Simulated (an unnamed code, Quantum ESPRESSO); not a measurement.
# Ta (Im-3m): phonons and their coupling to the electrons, part 2 of 2

Wanted: the coupling constant λ of Ta (Im-3m) at ambient pressure.

Quantum ESPRESSO 7.5; DFT PBE, scalar-relativistic, plane waves, PseudoDojo norm-conserving pseudopotentials.

So far. Step 7 (Linear response on the mesh): The acoustic modes at Γ come out as far as 0.8 cm⁻¹ from zero, where they should vanish, a small numerical error. Step 9 (Dispersion): All branches are real along the path. The relaxed cell has a = 3.316 Å (conventional setting).

## 10. Sums over the zone (continued)

λ by broadening:

```
broadening (Ry)  lambda  N(E_F) (states/spin/Ry/cell)  ω_log (K)
          0.005   1.155                         9.026      129.2
           0.01   1.079                         8.936      129.5
          0.015   1.082                         9.091      130.7
           0.02   1.084                         9.126      131.3
          0.025    1.07                         9.043      131.3
           0.03   1.047                          8.89      131.2
          0.035   1.019                         8.698        131
           0.04  0.9896                          8.49      130.8
          0.045  0.9611                          8.28      130.7
           0.05  0.9345                         8.078      130.6
```

The alpha^2 F has structure finer than the step of the table below, so its rows give means over 0.5 meV, whole bins alone (the curve runs from 0.019 to 19.8 meV). Peaks (meV: height): 10.25: 1.11, 15.83: 2.86, 17.13: 1.79.

Gaussian broadening 0.02 Ry. The alpha^2 F by phonon energy; means over each step:

```
phonon energy (meV)  alpha^2 F
                0.5     8.7e-5
                1.0     7.2e-4
                1.5    0.00394
                2.0    0.00706
                2.5     0.0122
                3.0     0.0198
                3.5     0.0281
                4.0     0.0382
                4.5     0.0498
                5.0     0.0637
                5.5     0.0791
                6.0     0.0961
                6.5      0.116
                7.0      0.138
                7.5      0.162
                8.0      0.194
                8.5      0.232
                9.0      0.289
                9.5      0.382
               10.0      0.635
               10.5      0.803
               11.0      0.689
               11.5      0.494
               12.0      0.424
               12.5      0.397
               13.0      0.389
               13.5      0.415
               14.0      0.494
               14.5      0.468
               15.0      0.502
               15.5      0.717
               16.0       1.22
               16.5      0.964
               17.0       1.49
               17.5      0.662
               18.0      0.211
               18.5      0.132
               19.0     0.0945
               19.5     0.0516
```

At 300 K the heat capacity has reached 98 % of the Dulong-Petit value.

## 11. The same in the unnamed code

A second program on the same cell, potentials, cutoff and meshes tests the implementation of the phonon response, not its convergence. Its couplings are summed in its own way. Its k mesh is centred on Γ.

This step: DFT PBE, scalar-relativistic, plane waves, PseudoDojo norm-conserving pseudopotentials (unnamed code).

input.yaml reads:

```yaml
crystal:
  lattice:
    - [-1.658116945, 1.658116945, 1.658116945]
    - [1.658116945, -1.658116945, 1.658116945]
    - [1.658116945, 1.658116945, -1.658116945]
  atoms:
    - { symbol: Ta, position: [0.0, 0.0, 0.0] }
kpoints:
  mp_grid: { grid: [16, 16, 16] }
hamiltonian:
  xc: pbe
  pseudopotentials: { kind: nc, accuracy: standard }
scf:
  occupations: { method: cold, width: 0.27211 }
output:
  eigenvalues: true
basis:
  ecutwfc: 680.285
phonons:
  method: dfpt
  qmesh: [4, 4, 4]
  temperatures: { t_max: 1000, t_step: 50 }
  qpath:
    path:
      - [[0.0, 0.0, 0.0], [0.5, -0.5, 0.5], [0.0, 0.0, 0.5], [0.0, 0.0, 0.0], [0.25, 0.25, 0.25], [0.5, -0.5, 0.5]]
      - [[0.25, 0.25, 0.25], [0.0, 0.0, 0.5]]
    npoints: 12
  electrical_resistivity: { temperatures: [77, 300], mesh: [32, 32, 32] }
```

Run with:

```bash
> dft run input.yaml --threads 8 --pin off --max-ram 16384MiB --backend cpu --events-out ev --progress --plain --runs-dir out
```

Wall time 3.6 min (8 threads of Intel Xeon at 2.70GHz, shared host); peak memory 3.6 GiB; 23 min of CPU time.

This step gave:

```yaml
sum_rule_residual_before_enforcement: 2.03e-5 eV/Å²
electron_phonon_coupling_constant: 0.9760
logarithmic_mean_frequency_weighted_by_the_coupling: 138.4 K
zero_point_energy_per_atom: 20.18 meV
vibrational_entropy_at_300_k: 42.82 J/(mol atoms K)
```

The alpha^2 F has structure finer than the step of the table below, so its rows give means over 1 meV, whole bins alone (the curve runs from 0.039 to 19.9 meV). Peaks (meV: height): 11.2: 0.981, 16.2: 1.49, 17.2: 2.63.

The alpha^2 F by phonon energy; means over each step:

```
phonon energy (meV)  alpha^2 F
                  1     7.7e-4
                  2    0.00400
                  3     0.0110
                  4     0.0244
                  5     0.0482
                  6     0.0870
                  7      0.133
                  8      0.158
                  9      0.186
                 10      0.327
                 11      0.770
                 12      0.466
                 13      0.404
                 14      0.454
                 15      0.441
                 16      0.824
                 17       1.38
                 18      0.289
                 19      0.138
```

## 12. Side by side: QE PseudoDojo and the unnamed code, PseudoDojo

Numbers from this step:

```yaml
root_mean_square_difference: 0.01 cm⁻¹
largest_difference: 0.02 cm⁻¹
root_mean_square_difference_on_the_path: 0 cm⁻¹
largest_difference_on_the_path: 0.1 cm⁻¹
```

The two runs side by side. Further quantities:

```
 quantity  QE PseudoDojo  unnamed, PseudoDojo
        λ          1.084               0.976
ω_log (K)          131.3               138.4
```

The interpolated bands of the two lie on top of each other.

At the solved wavevectors the largest difference (acoustic modes at Γ apart) is 0.01 % of the highest mode; λ differs by 11 %.

## 13. Results

- space group after relaxation: Im-3m
- volume per atom: 18.2 Å³
- q mesh: 4×4×4
- lowest mode on the q mesh (acoustic ones at the zone centre apart): 56.3 cm⁻¹
- zero-point energy per atom: 20.2 meV
- heat capacity at 300 K: 24.3 J/(mol atoms K)
- vibrational entropy at 300 K: 42.8 J/(mol atoms K)
- coupling constant for broadenings of 0.01 to 0.04 Ry: 0.99 to 1.1
- logarithmic mean frequency over the same range: 129 to 131 K
- imaginary modes on the q mesh: none
- largest difference from the unnamed code, PseudoDojo: 0.02 cm⁻¹

In words: λ is about 1.1 and holds within 15 % over the middle broadenings, a strong coupling. λ is 1.1 by Gaussian broadening on the dense mesh and 0.98 by the unnamed code's sums without a broadening; neither is converged in the meshes. Ta (Im-3m) is dynamically stable on the 4×4×4 mesh; its spectrum reaches 160 cm⁻¹. QE PseudoDojo and the unnamed code, PseudoDojo agree to 0.02 cm⁻¹ (0.01 % of the highest mode compared) on all solved modes but the acoustic ones at Γ. These are harmonic frequencies at zero temperature: anharmonic shifts and linewidths and thermal expansion are left out. Spin-orbit coupling is left out, which can matter for the heavy elements here. In a metal the frequencies hang on the k mesh and the smearing, most of all near Kohn anomalies. The relaxation ran at 50 Ry, under the 58 Ry recommended for these files; the stress of so short a basis can leave the cell about one per cent too small. The unnamed code warns that the cutoff lies 14 % under the one recommended for these files; agreement at one cutoff is not convergence.

[Host names and launcher messages were left out of these logs when they were recorded.]

[Logs are printed without paths, hosts, clocks, repeated set-up lines and the standing remarks that a program may print on its own settings, such as how far it seeks lower states.]

[Hosts, paths, dates, database ids (printed as entryN), source tags and the programs' standing remarks are cut or masked in the printed files.]
